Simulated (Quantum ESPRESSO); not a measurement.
# Magnetic state of LaMnSi2 from several starts

Wanted: the moments of LaMnSi2 and the energy of each order that was tried.

Method: PBE; plane waves with GBRV 1.5 PBE potentials, no spin-orbit coupling, in Quantum ESPRESSO 7.5.

### 1. The structure

Symmetry: Cmcm, No. 63, orthorhombic system. Conventional cell: a = 4.191 Å, b = 17.680 Å, c = 4.073 Å, α = 90.00°, β = 90.00°, γ = 90.00°. Nearest to La lie 11 Si at 3.11 to 3.73 Å and 4 Mn at 3.28 to 3.30 Å. Mn has 4 Si at 2.33 to 2.42 Å and 4 Mn at 2.92 Å and 4 La at 3.28 to 3.30 Å nearest. Si has 3 Si at 2.46 to 2.58 Å and 6 La at 3.11 to 3.38 Å nearest. Nearest to Si lie 4 Mn at 2.33 to 2.42 Å and 5 Si at 2.46 to 3.74 Å and 5 La at 3.24 to 3.73 Å. Farther neighbours are not listed.

Coordinates:

```cif
data_structure
_symmetry_space_group_name_H-M 'Cmcm'
_symmetry_Int_Tables_number 63
_cell_length_a 4.1910
_cell_length_b 17.6800
_cell_length_c 4.0730
_cell_angle_alpha 90.000
_cell_angle_beta 90.000
_cell_angle_gamma 90.000
_cell_volume 301.80
loop_
_atom_site_label
_atom_site_type_symbol
_atom_site_symmetry_multiplicity
_atom_site_Wyckoff_symbol
_atom_site_fract_x
_atom_site_fract_y
_atom_site_fract_z
_atom_site_occupancy
La1 La 4 c 0.00000 0.10520 0.75000 1
Mn1 Mn 4 c 0.50000 0.24780 0.75000 1
Si1 Si 4 c 0.00000 0.45500 0.75000 1
Si2 Si 4 c 0.00000 0.31600 0.75000 1
```

The cell comes from the Crystallography Open Database.

### 2. Run 1, typed as ferro ++

The signs are those of the starting moments on the seeded atoms, the atoms that are given a moment.

Input file pw.in:

```
&CONTROL
  calculation = 'scf'
  prefix = 'pwscf'
  outdir = './tmp'
  pseudo_dir = './pseudo'
  disk_io = 'nowf'
/
&SYSTEM
  ibrav = 0
  celldm(1) = 8
  nat = 8
  ntyp = 3
  ecutwfc = 40
  ecutrho = 280
  nbnd = 49
  occupations = 'smearing'
  smearing = 'fd'
  degauss = 0.00367493
  nspin = 2
  starting_magnetization(1) = 0
  starting_magnetization(2) = 0.2333
  starting_magnetization(3) = 0
/
&ELECTRONS
  conv_thr = 1.6d-08
  electron_maxstep = 150
  mixing_beta = 0.3
/
ATOMIC_SPECIES
La    138.9055 la_pbe_v1.uspp.F.UPF
Mn     54.9380 mn_pbe_v1.5.uspp.F.UPF
Si     28.0850 si_pbe_v1.uspp.F.UPF
CELL_PARAMETERS alat
   0.4949901367692   -2.0881473677115    0.0000000000000
   0.4949901367692    2.0881473677115    0.0000000000000
   0.0000000000000    0.0000000000000    0.9621068132001
ATOMIC_POSITIONS crystal
La      0.8948000000    0.1052000000    0.2500000000
La      0.1052000000    0.8948000000    0.7500000000
Mn      0.2522000000    0.7478000000    0.2500000000
Mn      0.7478000000    0.2522000000    0.7500000000
Si      0.5450000000    0.4550000000    0.2500000000
Si      0.4550000000    0.5450000000    0.7500000000
Si      0.6840000000    0.3160000000    0.2500000000
Si      0.3160000000    0.6840000000    0.7500000000
K_POINTS automatic
8 8 8 0 0 0
```

On the command line:

```console
> OMP_NUM_THREADS=1 mpirun -n 4 pw.x -nk 4 -in pw.in > pw.out
```

The program printed:

```text
Program PWSCF v.7.5 starts

     Message from routine setup:
     using ibrav=0 with symmetry is DISCOURAGED, use correct ibrav instead

     K-points division:     npool     =       4
     Subspace diagonalization in iterative solution of the eigenvalue problem:

     G-vector sticks info
     --------------------
     sticks:   dense  smooth     PW     G-vecs:    dense   smooth      PW
     Sum        2945    1681    551                80557    34779    6475

     Using Slab Decomposition

     bravais-lattice index     =            0
     lattice parameter (alat)  =       8.0000  a.u.
     unit-cell volume          =    1018.3122 (a.u.)^3
     number of atoms/cell      =            8
     number of atomic types    =            3
     number of electrons       =        68.00
     number of Kohn-Sham states=           49
     kinetic-energy cutoff     =      40.0000  Ry
     charge density cutoff     =     280.0000  Ry
     scf convergence threshold =      1.6E-08
     mixing beta               =       0.3000
     number of iterations used =            8  plain     mixing
     Exchange-correlation= SLA  PW   PBE  PBE
                           (   1   4   3   4   0   0   0)

     celldm(1)=   8.000000  celldm(2)=   0.000000  celldm(3)=   0.000000
     celldm(4)=   0.000000  celldm(5)=   0.000000  celldm(6)=   0.000000

     crystal axes: (cart. coord. in units of alat)
               a(1) = (   0.494990  -2.088147   0.000000 )
               a(2) = (   0.494990   2.088147   0.000000 )
               a(3) = (   0.000000   0.000000   0.962107 )

     reciprocal axes: (cart. coord. in units 2 pi/alat)
               b(1) = (  1.010121 -0.239447  0.000000 )
               b(2) = (  1.010121  0.239447 -0.000000 )
               b(3) = ( -0.000000  0.000000  1.039386 )

     PseudoPot. # 1 for La read from file:
     la_pbe_v1.uspp.F.UPF
     Pseudo is Ultrasoft + core correction, Zval = 11.0
     Generated by new atomic code, or converted to UPF format
     Using radial grid of  995 points,  8 beta functions with:
                l(1) =   0
                l(2) =   0
                l(3) =   1
                l(4) =   1
                l(5) =   2
                l(6) =   2
                l(7) =   3
                l(8) =   3
     Q(r) pseudized with  8 coefficients,  rinner =    1.700   1.700   1.700
                                                       1.700   1.700   1.700
                                                       1.700

     PseudoPot. # 2 for Mn read from file:
     mn_pbe_v1.5.uspp.F.UPF
     Pseudo is Ultrasoft + core correction, Zval = 15.0
     Generated by new atomic code, or converted to UPF format
     Using radial grid of  859 points,  6 beta functions with:
                l(1) =   0
                l(2) =   0
                l(3) =   1
                l(4) =   1
                l(5) =   2
                l(6) =   2
     Q(r) pseudized with  8 coefficients,  rinner =    0.950   0.950   0.950
                                                       0.950   0.950

     PseudoPot. # 3 for Si read from file:
     si_pbe_v1.uspp.F.UPF
     Pseudo is Ultrasoft + core correction, Zval =  4.0
     Generated by new atomic code, or converted to UPF format
     Using radial grid of  899 points,  6 beta functions with:
                l(1) =   0
                l(2) =   0
                l(3) =   1
                l(4) =   1
                l(5) =   2
                l(6) =   2
     Q(r) pseudized with  8 coefficients,  rinner =    0.900   0.900   0.900
                                                       0.900   0.900

     atomic species   valence    mass     pseudopotential
     La               11.00   138.90550     La( 1.00)
     Mn               15.00    54.93800     Mn( 1.00)
     Si                4.00    28.08500     Si( 1.00)

     Starting magnetic structure
     atomic species   magnetization
     La              0.000
     Mn              0.233
     Si              0.000

      8 Sym. Ops., with inversion, found ( 4 have fractional translation)

   Cartesian axes

     site n.     atom                  positions (alat units)
         1        La     tau(   1) = (   0.4949901  -1.6488012   0.2405267  )
         2        La     tau(   2) = (   0.4949901   1.6488012   0.7215801  )
         3        Mn     tau(   3) = (   0.4949901   1.0348858   0.2405267  )
         4        Mn     tau(   4) = (   0.4949901  -1.0348858   0.7215801  )
         5        Si     tau(   5) = (   0.4949901  -0.1879333   0.2405267  )
         6        Si     tau(   6) = (   0.4949901   0.1879333   0.7215801  )
         7        Si     tau(   7) = (   0.4949901  -0.7684382   0.2405267  )
         8        Si     tau(   8) = (   0.4949901   0.7684382   0.7215801  )

     number of k points=   105  Fermi-Dirac smearing, width (Ry)=  0.0037

     Number of k-points >= 100: set verbosity='high' to print them.

     Dense  grid:    80557 G-vectors     FFT dimensions: (  96,  96,  48)

     Smooth grid:    34779 G-vectors     FFT dimensions: (  72,  72,  32)

     Check: negative core charge=   -0.000017
     Generating pointlists ...
     new r_m :   0.3030 (alat units)  2.4242 (a.u.) for type    1
     new r_m :   0.2268 (alat units)  1.8147 (a.u.) for type    2
     new r_m :   0.2268 (alat units)  1.8147 (a.u.) for type    3

     Initial potential from superposition of free atoms

     starting charge      66.9330, renormalised to      68.0000

     negative rho (up, down):  7.089E-02 7.097E-02
     Starting wfcs are   82 randomized atomic wfcs

     Self-consistent Calculation

     iteration #  1     ecut=    40.00 Ry     beta= 0.30
     Davidson diagonalization with overlap
     ethr =  1.00E-02,  avg # of iterations =  2.1

     negative rho (up, down):  6.630E-02 6.575E-02

     total energy              =    -665.48322507 Ry
     estimated scf accuracy    <       2.49519467 Ry

     total magnetization       =     4.73 Bohr mag/cell
     absolute magnetization    =     5.34 Bohr mag/cell

     iteration #  2     ecut=    40.00 Ry     beta= 0.30
     Davidson diagonalization with overlap
     ethr =  3.67E-03,  avg # of iterations =  4.7

     negative rho (up, down):  5.976E-02 5.912E-02

     total energy              =    -664.65638181 Ry
     estimated scf accuracy    <      22.09437839 Ry

     total magnetization       =     4.04 Bohr mag/cell
     absolute magnetization    =     4.45 Bohr mag/cell

     iteration #  3     ecut=    40.00 Ry     beta= 0.30
     Davidson diagonalization with overlap
     ethr =  3.67E-03,  avg # of iterations =  3.6

     negative rho (up, down):  5.680E-02 5.621E-02

     total energy              =    -666.20081576 Ry
     estimated scf accuracy    <       0.90791082 Ry

     total magnetization       =     4.37 Bohr mag/cell
     absolute magnetization    =     5.26 Bohr mag/cell

     [... further iterations left out ...]

     iteration # 18     ecut=    40.00 Ry     beta= 0.30
     Davidson diagonalization with overlap
     ethr =  2.99E-09,  avg # of iterations =  3.9

     negative rho (up, down):  5.157E-02 4.973E-02

     total energy              =    -666.27475247 Ry
     estimated scf accuracy    <       0.00000058 Ry

     total magnetization       =     3.47 Bohr mag/cell
     absolute magnetization    =     4.19 Bohr mag/cell

     iteration # 19     ecut=    40.00 Ry     beta= 0.30
     Davidson diagonalization with overlap
     ethr =  8.47E-10,  avg # of iterations =  3.6

     negative rho (up, down):  5.157E-02 4.974E-02

     total energy              =    -666.27475263 Ry
     estimated scf accuracy    <       0.00000004 Ry

     total magnetization       =     3.47 Bohr mag/cell
     absolute magnetization    =     4.19 Bohr mag/cell

     iteration # 20     ecut=    40.00 Ry     beta= 0.30
     Davidson diagonalization with overlap
     ethr =  5.90E-11,  avg # of iterations =  5.3

     negative rho (up, down):  5.157E-02 4.974E-02

     total energy              =    -666.27475264 Ry
     estimated scf accuracy    <       0.00000003 Ry

     total magnetization       =     3.47 Bohr mag/cell
     absolute magnetization    =     4.19 Bohr mag/cell

     iteration # 21     ecut=    40.00 Ry     beta= 0.30
     Davidson diagonalization with overlap
     ethr =  4.43E-11,  avg # of iterations =  2.7

     negative rho (up, down):  5.157E-02 4.973E-02

     Magnetic moment per site  (integrated on atomic sphere of radius R)
     atom   1 (R=0.303)  charge=  8.3205  magn= -0.0110
     atom   2 (R=0.303)  charge=  8.3205  magn= -0.0110
     atom   3 (R=0.227)  charge= 12.9592  magn=  1.7438
     atom   4 (R=0.227)  charge= 12.9592  magn=  1.7438
     atom   5 (R=0.227)  charge=  1.7024  magn= -0.0072
     atom   6 (R=0.227)  charge=  1.7024  magn= -0.0072
     atom   7 (R=0.227)  charge=  1.8083  magn= -0.0675
     atom   8 (R=0.227)  charge=  1.8083  magn= -0.0675

     End of self-consistent calculation

     Number of k-points >= 100: set verbosity='high' to print the bands.

     the Fermi energy is    12.0462 ev

!    total energy              =    -666.27475265 Ry
     estimated scf accuracy    <          5.3E-09 Ry
     smearing contrib. (-TS)   =      -0.00221437 Ry
     internal energy E=F+TS    =    -666.27253828 Ry

     The total energy is F=E-TS. E is the sum of the following terms:
     one-electron contribution =    -422.98971367 Ry
     hartree contribution      =     242.98879020 Ry
     xc contribution           =    -169.14247525 Ry
     ewald contribution        =    -317.12913956 Ry

     total magnetization       =     3.47 Bohr mag/cell
     absolute magnetization    =     4.19 Bohr mag/cell

     convergence has been achieved in  21 iterations

=------------------------------------------------------------------------------=
   JOB DONE.
=------------------------------------------------------------------------------=
```

Wall time 15 min (4 MPI ranks of Arm Neoverse V1, shared host); peak memory 2 GiB.

Spin moment in the atom's sphere by atom:

```tsv
atom	spin moment in the atom's sphere (μB)
La1	-0.01
La2	-0.01
Mn3	1.74
Mn4	1.74
Si5	-0.01
Si6	-0.01
Si7	-0.07
Si8	-0.07
```

Numbers from this step:

```
smearing term TS       : 0.03013 eV
magnetization          : 3.474 μB
absolute magnetization : 4.192 μB
final state            : ferromagnetic
```

Spin density in the bc plane of the conventional cell at fractional x = 0.000, with atoms of La and Mn and Si within 0.2 Å of it.

Ten even steps from '0' (-0.1 e/Å³) to '9' (2.6 e/Å³), each cell a mean:
```
00000000000000000000000000000000110000000000
00000000000000000000000000000001672000000000
00000000000000000000000000000001782000000000
00000000000000000000000000000001341000000000
00000000000000000000000000000000000000000000
00000000001100000000000000000000000000000000
00000000014730000000000000000000000000000000
00000000016930000000000000000000000000000000
00000000003420000000000000000000000000000000
00000000000000000000000000000000000000000000
```
Columns run along b (17.7 Å), rows up along c (4.1 Å), edges of the conventional cell, whose origin can differ from the input's. Atoms in or near the plane, at fractional coordinates: La at (0.11, 0.75), La at (0.89, 0.25), Mn at (0.75, 0.75), Mn at (0.25, 0.25), Si at (0.45, 0.75), Si at (0.55, 0.25), Si at (0.32, 0.75), Si at (0.68, 0.25).

Valence density in the bc plane of the conventional cell at fractional x = 0.000, with atoms of La and Mn and Si within 0.2 Å of it. It is the smooth field of the valence electrons, not physical close to the nuclei.

Ten steps, logarithmic in the rise over the least value, from '0' (-1 e/Å³) to '9' (15 e/Å³), each cell a mean:
```
33455554333444444444444433333444664433344333
33554554333444444444444333333346997433333333
34551354333444544444544333333347998433333333
33455554333444444444344433333345886433333333
33445544334444444444444443333444444333444333
33334433345654433333444444444444443334555433
33333333459984433333344444444444443345545543
33333333469985433333344454444454443345504543
33333333457864433333344434444444443345555543
33344443344544443334444444444444443334555433
```
Columns run along b (17.7 Å), rows up along c (4.1 Å), edges of the conventional cell, whose origin can differ from the input's. Atoms in or near the plane, at fractional coordinates: La at (0.11, 0.75), La at (0.89, 0.25), Mn at (0.75, 0.75), Mn at (0.25, 0.25), Si at (0.45, 0.75), Si at (0.55, 0.25), Si at (0.32, 0.75), Si at (0.68, 0.25).

[end of part 1 of 2]

[Logs and program files are shortened in this print: banners, set-up blocks, solver, clock and traceback lines can be left out without a mark of their own.]

[Logs are printed without paths, hosts, clocks, repeated set-up lines and the standing remarks that a program may print on its own settings, such as how far it seeks lower states.]

[Hosts, paths, dates, database ids (printed as entryN), source tags and the programs' standing remarks are cut or masked in the printed files.]

[Where a cell is said to come from a database of computed structures, the database is the Materials Project.]
